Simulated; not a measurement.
# Cr_Al (0) in a 250-atom cell of AlP (F-43m), part 2 of 2

Wanted: the geometry of Cr_Al at charge 0 in AlP (F-43m), and the states that it brings. We take a cell of 250 host atoms with 1 Al taken out and 1 Cr put in.

Plane-wave PAW DFT, PBE; relaxation and single points of a defect supercell.

So far: Set-up; Relaxing the atoms, PBE.

### 3. Single point on the relaxed structure

Level of this step: plane-wave PAW DFT, PBE; single point of a neutral defect supercell on the structure relaxed with PBE.

This run also reports how far each state near the gap is spread, and the spin density at the nuclei.

Contents of q0_M3.point/input.yaml:

```yaml
crystal:
  checkpoint: "../q0_M3.relax_smeared.run"
  host: checkpoint
basis:
  ecutwfc: 420
  xc_grid: 2
hamiltonian:
  xc: pbe
kpoints:
  mp_grid: { grid: [1, 1, 1] }
magnetization:
  spin_polarized: true
  initial_magnetization: 3
  spin_locking: { lock_magnetization: hard }
scf:
  occupations: { method: fermi_dirac, width: 0.01 }
  max_iter: 100
output:
  forces: true
  eigenvalues: true
  charged_corrections:
    epsilon: 8.12
    static_epsilon: 10.38
    defect_position: [0.4, 0.6, 0.4]
  eigenstates: { localisation: true }
  populations: true
  efg: {}
  band_densities: [{ bands: [v1, v1] }, { bands: [c1, c1] }]
  write_density: true
  write_potential: true
  volumetric_format: npy
checkpoint:
  read: "../q0_M3.relax_smeared.run"
  write: "../q0_M3.point.run"
  compress: false
  write_wavefunctions: false
  write_every: 100000
```

On the command line:

```sh
$ dft run input.yaml --threads 4 --pin off --max-ram 18841MiB --backend cpu --events-out ev --progress --plain --runs-dir out
```

Numbers of over 12 decimals in the logs are rounded to 6 here.

What it wrote:

```text
[...]
crystal.checkpoint: the structure is that of <dir>, a `relax` run, at its step 6: its result, under pbe at a charge of 0 e; 250 atoms read, 1 with a starting moment; crystal.structure_sha256 for this input is
[...]
Crystal: 250 atoms, lattice volume = 5219.736 Å³
Basis set: ecut = 420 eV, 101987 PW (Γ), exchange–correlation on 270×270×270 points (8 copies of the dense FFT grid, shifted against one another)
Bands: 757, of which v1, the nominal top of the filled ones, is band 506 counted from 1 (505 counted from 0)
Symmetry: 1 space group operations
[...]
k-points: 1
[...]
Stability of the state it starts from, as read at its close in the collinear treatment: not read negative (Ritz values of 1 − χ₀K, real part plus size of imaginary part, from 0.92 to 4.0, by its mixing steps under no symmetry); [...]
Starting moments: Σ|m| = 3 μB on 1 of 250 sites; this step starts from the density that it was given
[...]
SCF iter   1: F=—  HF=-164640.311996 eV  |F-HF|=—  |Δ(HF+E_count)|=         —  Δρ=7.34e-7 (↑7.34e-7 ↓3.50e-7)  dr2=2.47e-8  dr2_m=1.03e-8  M=3.000 μB ∫|m|=3.728 μB  β_m=0.30  ethr=7.74e-12  ⟨swp⟩=5.5  Hψ=3533  notcnv=0
[...]
SCF iter   2: F=-164640.311996 eV  HF=-164640.311996 eV  |F-HF|=4.25e-9  |Δ(HF+E_count)|=   6.75e-9  Δρ=4.63e-7 (↑4.63e-7 ↓4.02e-7)  dr2=1.45e-8  dr2_m=5.26e-9  M=3.000 μB ∫|m|=3.728 μB  ethr=2.45e-12  ⟨swp⟩=8.0  Hψ=6715  notcnv=0
SCF 1 converged in 2 iterations: F = -164640.311996 eV  dr2 = 1.45e-8
[...]
SCF converged after 2 iterations
[...]
Magnetization: 3.0000 μB (507.0000 up, 504.0000 down)
Absolute magnetization: 3.7338 μB (∫|ρ↑−ρ↓|, with the PAW one-centre terms)
[...]
Per-site moments (μB) at R_I (Å): [(5.214369384270314e-7, 0.983634), (6.2677798355649e-6, 0.983603), (4.784450108964893e-6, 0.983489), [... 247 left out ...]
Free energy (F): -164640.311996 eV
[...]
Internal energy: -164640.311994 eV  (E = F + TS)
E sigma→0 (E₀):  -164640.311995 eV
Entropy (-TS):   -0.000002 eV (-0.000 meV/atom)
Fermi energy:    5.815556 (↑ 5.815556, ↓ 5.720573) eV
[...]
--- Forces (eV/Å), atoms counted from 1 ---
  atom   1  Al    -0.00006849    -0.00040138     0.00058720
  atom   2  P     -0.00026891     0.00016718     0.00000369
  [... 83 atoms left out ...]
  atom  86  P     -0.00133365     0.00161411     0.00535616
  [... 39 atoms left out ...]
  atom 126  P      0.00015315    -0.00064967     0.00068788
  [... 6 atoms left out ...]
  atom 133  Al    -0.00115461    -0.00080988    -0.00036797
  atom 134  P      0.00381175     0.00152168    -0.00199001
  atom 135  Cr    -0.00177122    -0.00081337    -0.00019374
  atom 136  P      0.00161469    -0.00256120    -0.00017652
  [... 6 atoms left out ...]
  atom 143  Al     0.00015908     0.00019469     0.00003649
  [... 1 atom left out ...]
  atom 145  Al     0.00031382     0.00155116    -0.00040720
  [... 37 atoms left out ...]
  atom 183  Al    -0.00063214     0.00051522     0.00021197
  [... 1 atom left out ...]
  atom 185  Al     0.00034064     0.00004276     0.00030613
  [... 65 atoms left out ...]
  max |Σ_I F_I| component: 1.68e-5 eV/Å
--- PAW observables at the nuclei: V_zz in 10²¹ V/m², potentials from the cell's mean, atoms counted from 1 ---
  [... 170 lines on atoms farther from the defect left out ...]
  atom  86  P  V_zz =    -3.275559   η = 0.1660   by run symmetry: allowed
            electrostatic potential = -1493.191656 V   contact ρ = 16017.847950 e/Å³   contact ρ_s (e/Å³): all electrons -0.283845, valence -0.263472
  [... 78 lines on atoms farther from the defect left out ...]
  atom 126  P  V_zz =    -3.196395   η = 0.1665   by run symmetry: allowed
[...]
atom 133  Al V_zz =    -0.230842   η = 0.7644   by run symmetry: allowed
[...]
atom 134  P  V_zz =    -0.587902   η = 0.5232   by run symmetry: allowed
[...]
atom 135  Cr V_zz =    -6.669988   η = 0.9256   by run symmetry: allowed
[...]
atom 136  P  V_zz =    -0.593033   η = 0.5104   by run symmetry: allowed
[...]
atom 143  Al V_zz =    +0.217219   η = 0.4582   by run symmetry: allowed
[...]
atom 145  Al V_zz =    +0.231783   η = 0.4242   by run symmetry: allowed
[...]
atom 183  Al V_zz =    +0.227790   η = 0.3865   by run symmetry: allowed
[...]
atom 185  Al V_zz =    +0.216630   η = 0.4393   by run symmetry: allowed
[...]
--- Band table (eV) ---
[...]
--- Löwdin populations: 250 sites ---
  site symbol       q [e]    m [muB]
     0     Al      2.5983     0.0000
     1      P      5.3430     0.0000
  [... 83 atoms left out ...]
    85      P      5.4215    -0.0150
  [... 39 atoms left out ...]
   125      P      5.4167    -0.0199
  [... 6 atoms left out ...]
   132     Al      2.6152     0.0173
   133      P      5.3118    -0.1313
   134     Cr     13.3262     3.0121
   135      P      5.3118    -0.1311
  [... 6 atoms left out ...]
   142     Al      2.6123     0.0258
  [... 1 atom left out ...]
   144     Al      2.6127     0.0259
  [... 37 atoms left out ...]
   182     Al      2.6125     0.0261
  [... 1 atom left out ...]
   184     Al      2.6121     0.0260
  [... 65 atoms left out ...]
  spilling = 0.007327 (of n_electrons = 1011.000000)
--- Band densities, each state counted as filled ---
  window                                       electrons  max residual (eV)  cut levels
  bands: [v1, v1]                    1.000000 + 1.000000             3.8e-5           0
  bands: [c1, c1]                    1.000000 + 1.000000             2.3e-5           0
```

The job ended after 6 min (4 threads of Arm Neoverse V1, shared host; peak memory 10 GiB; 23 min of CPU time).

States next to the filling edge at the first k-point, on the run's own zero (eigenstates.tsv). The participation number counts the atoms that a state is spread over, of 250; bands count from 0.

```csv
spin,band,energy (eV),occupation,participation,largest share on,share
down,498,4.519,1.00,107.7,P194,0.03
down,499,4.520,1.00,119.0,P198,0.03
down,500,4.530,1.00,116.6,P198,0.03
down,501,4.810,1.00,187.8,P152,0.01
down,502,4.812,1.00,187.0,P10,0.01
down,503,4.814,1.00,188.6,P202,0.01
down,504,6.618,0.00,29.0,Cr135,0.17
down,505,6.647,0.00,42.8,Cr135,0.13
down,506,6.679,0.00,156.9,Cr135,0.04
down,507,6.681,0.00,169.5,Cr135,0.04
down,508,6.684,0.00,165.4,Cr135,0.04
up,501,4.727,1.00,6.5,Cr135,0.38
up,502,4.740,1.00,6.1,Cr135,0.40
up,503,4.798,1.00,178.2,Cr135,0.01
up,504,4.803,1.00,181.1,P10,0.01
up,505,4.805,1.00,151.5,Cr135,0.04
up,506,5.697,1.00,4.7,Cr135,0.43
up,507,5.934,0.00,4.4,Cr135,0.45
up,508,5.975,0.00,4.6,Cr135,0.45
up,509,6.687,0.00,196.8,Al197,0.01
up,510,6.687,0.00,203.4,Al157,0.01
up,511,6.692,0.00,203.2,Al197,0.01
```

Under PBE at the zone centre alone, the highest filled state is spin up, spread over 5 of 250 atoms, and the lowest empty one, 0.24 eV above it, is spin up, spread over 4 of 250 atoms.

Valence electrons by atom (Löwdin), nearest atoms first, with the excess over far atoms of the same element, which can also hold differences between inequivalent host sites (the log counts sites from 0):

```csv
atom,distance from the centre (Å),electrons,excess
Cr135,0.09,13.326,-
P134,2.31,5.312,-0.031
P136,2.31,5.312,-0.031
P126,2.40,5.417,0.074
P86,2.41,5.422,0.079
Al183,3.87,2.612,0.014
Al145,3.87,2.613,0.014
Al143,3.87,2.612,0.014
```

The largest moments in the atoms' spheres: Cr135 2.52, P134 -0.05, P136 -0.05, P126 -0.02, P86 -0.02, Al185 0.01 μB.

Contact couplings A = (2/3) μ0 ge μB gN μN ρs / (2S h), for each element's most abundant magnetic isotope:

```
 atom  isotope  distance from the centre (Å)  contact spin density (e/Å³)  A (MHz)
 P136      31P                          2.31                       -0.521    -46.6
 P134      31P                          2.31                       -0.521    -46.6
 P126      31P                          2.40                       -0.292    -26.1
  P86      31P                          2.41                       -0.284    -25.4
Cr135     53Cr                          0.09                        -1.23     15.4
Al183     27Al                          3.87                        0.257     14.8
Al185     27Al                          3.87                        0.256     14.8
Al145     27Al                          3.87                        0.254     14.6
Al143     27Al                          3.87                        0.253     14.6
Al175     27Al                          3.96                        0.194     11.2
```

Spin density in the ac plane at fractional y = 0.600, through the centre, with atoms of Al and Cr within 0.45 Å of it.

Values in e/Å³, 13 rows by 16 columns, each cell a mean:
```
0.0 0.0 0.0 0.0 0.0 0.0 0.0 0.0 0.0 0.0 0.0 0.0 0.0 0.0 0.0 0.0
0.0 0.0 0.0 0.0 0.0 0.0 0.0 0.0 0.0 0.0 0.0 0.0 0.0 0.0 0.0 0.0
0.0 0.0 0.0 0.0 0.0 0.0 0.0 0.0 0.0 0.0 0.0 0.0 0.0 0.0 0.0 0.0
0.0 0.0 0.0 0.0 0.0 0.0 0.0 0.0 0.0 0.0 0.0 0.0 0.0 0.0 0.0 0.0
0.0 0.0 0.0 0.0 0.0 0.0 0.0 0.0 0.0 0.0 0.0 0.0 0.0 0.0 0.0 0.0
0.0 0.0 0.0 0.0 0.0 0.0 0.0 0.0 0.0 0.0 0.0 0.0 0.0 0.0 0.0 0.0
0.0 0.0 0.0 0.0 0.0 0.0 0.0 0.0 0.0 0.0 0.0 0.0 0.0 0.0 0.0 0.0
0.0 0.0 0.0 0.0 0.0 0.0 0.1 1.3 0.5 0.0 0.0 0.0 0.0 0.0 0.0 0.0
0.0 0.0 0.0 0.0 0.0 0.0 0.0 0.1 0.2 0.0 0.0 0.0 0.0 0.0 0.0 0.0
0.0 0.0 0.0 0.0 0.0 0.0 0.0 0.0 0.0 0.0 0.0 0.0 0.0 0.0 0.0 0.0
0.0 0.0 0.0 0.0 0.0 0.0 0.0 0.0 0.0 0.0 0.0 0.0 0.0 0.0 0.0 0.0
0.0 0.0 0.0 0.0 0.0 0.0 0.0 0.0 0.0 0.0 0.0 0.0 0.0 0.0 0.0 0.0
0.0 0.0 0.0 0.0 0.0 0.0 0.0 0.0 0.0 0.0 0.0 0.0 0.0 0.0 0.0 0.0
```
Columns run along a (16.0 Å, from fractional 0.00 to 0.82 of the cell), rows up along c (19.5 Å). Atoms in or near the plane, at fractional coordinates: Al at (0.00, 0.00), Al at (0.00, 0.20), Al at (0.00, 0.40), Al at (0.00, 0.80), Al at (0.20, 0.00), Al at (0.20, 0.20), Al at (0.20, 0.40), Al at (0.20, 0.60), Al at (0.20, 0.80), Al at (0.40, 0.00), Al at (0.40, 0.20), Cr at (0.40, 0.40), Al at (0.40, 0.60), Al at (0.40, 0.80) and more.

Electrostatic potential energy in the ac plane at fractional y = 0.600, through the centre, with atoms of Al and Cr within 0.45 Å of it. With pseudopotentials it is smooth inside the atoms' cores, unlike the true potential.

Ten even steps from '0' (-13 eV) to '9' (9 eV), each cell a mean:
```
21058999732211689996322027999852220379998522
76678999998656789999986568999999766689999987
87435899999864368999998634689999975347999998
46632576423465336763235642367532356424775224
42378887314414788862253157888512522688884135
21158999852212689997422126999973221379998632
87678999999766789999987668999999876789999998
87424788888863257988888632589888875236898888
35654576312356446752124654467511246534774123
52268997414513789872254147898622531588985135
22258999863212689998632137999985321479999743
87678999999877789999998667999999976789999998
87412688777875457877777511478877875115887778
23665676212246667740001464467411235655773022
52158998513412689972000048999722430489986225
43368999985334689999743358999986433589999864
87667999999876689999998656899999976678999999
77412587656774136876567620378755675214787567
22566776213236767751132367777402324666773022
32158998622311689985233027999842330489997323
54568999987545789999875457999998654689999975
87556899999875579999998645799999975468999999
67521577544674126774446631367644576314776445
32477786214325778861242267788502423677873033
```
Columns run along a (16.0 Å, from fractional 0.00 to 0.82 of the cell; values clipped at the 3rd and 97th percentile), rows up along c (19.5 Å). Atoms in or near the plane, at fractional coordinates: Al at (0.00, 0.00), Al at (0.00, 0.20), Al at (0.00, 0.40), Al at (0.00, 0.80), Al at (0.20, 0.00), Al at (0.20, 0.20), Al at (0.20, 0.40), Al at (0.20, 0.60), Al at (0.20, 0.80), Al at (0.40, 0.00), Al at (0.40, 0.20), Cr at (0.40, 0.40), Al at (0.40, 0.60), Al at (0.40, 0.80) and more.

Valence density in the ac plane at fractional y = 0.600, through the centre, with atoms of Al and Cr within 0.45 Å of it. It is the smooth field of the valence electrons, not physical close to the nuclei.

Values in units of 1e0 e/Å³, 13 rows by 16 columns, each cell a mean:
```
0.2 0.2 0.1 0.1 0.2 0.1 0.1 0.1 0.2 0.1 0.1 0.1 0.2 0.1 0.1 0.1
0.3 0.5 0.2 0.1 0.4 0.5 0.2 0.1 0.4 0.4 0.2 0.1 0.4 0.4 0.2 0.2
0.2 0.3 0.2 0.1 0.2 0.2 0.2 0.1 0.2 0.2 0.2 0.1 0.2 0.2 0.2 0.1
0.3 0.2 0.1 0.1 0.3 0.2 0.1 0.1 0.3 0.2 0.1 0.1 0.3 0.2 0.1 0.1
0.3 0.5 0.3 0.1 0.3 0.5 0.3 0.1 0.4 0.5 0.3 0.1 0.4 0.5 0.3 0.1
0.2 0.2 0.1 0.1 0.2 0.1 0.1 0.1 0.2 0.1 0.1 0.1 0.2 0.1 0.1 0.1
0.3 0.4 0.1 0.1 0.3 0.3 0.1 0.1 0.4 0.4 0.1 0.1 0.4 0.3 0.1 0.1
0.2 0.3 0.3 0.1 0.2 0.3 0.4 6.5 3.0 0.4 0.3 0.1 0.3 0.3 0.3 0.1
0.3 0.2 0.1 0.1 0.3 0.2 0.1 0.5 1.1 0.2 0.1 0.1 0.3 0.1 0.1 0.1
0.3 0.5 0.3 0.1 0.4 0.5 0.3 0.1 0.4 0.5 0.2 0.1 0.4 0.5 0.2 0.2
0.1 0.2 0.2 0.1 0.2 0.2 0.2 0.1 0.2 0.2 0.2 0.1 0.2 0.2 0.2 0.1
0.3 0.3 0.1 0.1 0.3 0.3 0.1 0.1 0.4 0.3 0.1 0.1 0.4 0.3 0.1 0.1
0.3 0.4 0.3 0.1 0.3 0.4 0.3 0.1 0.3 0.4 0.3 0.1 0.3 0.4 0.3 0.1
```
Columns run along a (16.0 Å, from fractional 0.00 to 0.82 of the cell), rows up along c (19.5 Å). Atoms in or near the plane, at fractional coordinates: Al at (0.00, 0.00), Al at (0.00, 0.20), Al at (0.00, 0.40), Al at (0.00, 0.80), Al at (0.20, 0.00), Al at (0.20, 0.20), Al at (0.20, 0.40), Al at (0.20, 0.60), Al at (0.20, 0.80), Al at (0.40, 0.00), Al at (0.40, 0.20), Cr at (0.40, 0.40), Al at (0.40, 0.60), Al at (0.40, 0.80) and more.

From the caveats of place-levels on the PBE run of this state at the zone centre alone, each cut to its opening words:

- charge 0 (3 μB): its only k-point is the zone centre, where a defect's energies can be off by tenths of an eV or more
- charge 0 (3 μB): flagged: stability check not made

### 4. What came out

| Property | Result |
| --- | --- |
| charge | 0 |
| total moment | 3.00 μB, locked in the input |
| energy gained in the first finished relaxation of this state as set up | 3.58 eV, from the randomly displaced start |
| largest displacement from the ideal sites | 0.09 Å |
| neighbours of Cr135 | P 2.36, P 2.36, P 2.36, P 2.36, Al 3.81, Al 3.82, Al 3.82, Al 3.82 Å |
| move of Cr135 off its site | 0.09 Å |
| highest filled state at the first k-point | spin up, spread over 5 of 250 atoms |
| lowest empty state at the first k-point | 0.24 eV above it, spin up, spread over 4 of 250 atoms |
| largest moment in an atom's sphere | 2.52 μB on Cr135 |
| largest contact hyperfine coupling | -47 MHz (31P, P136) |

What this shows: At charge 0 the cell relaxes by 3.58 eV from its start (a figure that depends in part on that start) in its first finished relaxation; after the last one (PBE) atoms stand up to 0.09 Å from the ideal sites; at the first k-point the highest filled state is spread over 5 of 250 atoms and the lowest empty one lies 0.24 eV above it. place-levels (PBE) holds charge 0 at 3 μB. The energy fell by 3.579 eV from the randomly displaced start; against the sites as typed, Cr135 ends farthest off, by 0.09 Å, once the mean shift is taken out. What this leaves open: PBE makes the gap too small and tends to spread out bound carriers.

[Logs are printed without paths, hosts, clocks, repeated set-up lines and the standing remarks that a program may print on its own settings, such as how far it seeks lower states.]

[Hosts, paths, dates, database ids (printed as entryN), source tags and the programs' standing remarks are cut or masked in the printed files.]

[A defect's name tells the site on which it was built; relaxed atoms can leave that site.]

[For some hosts the program warned that the k-mesh of the response run may be too coarse for force constants and the static dielectric constant; such warnings are not shown here.]
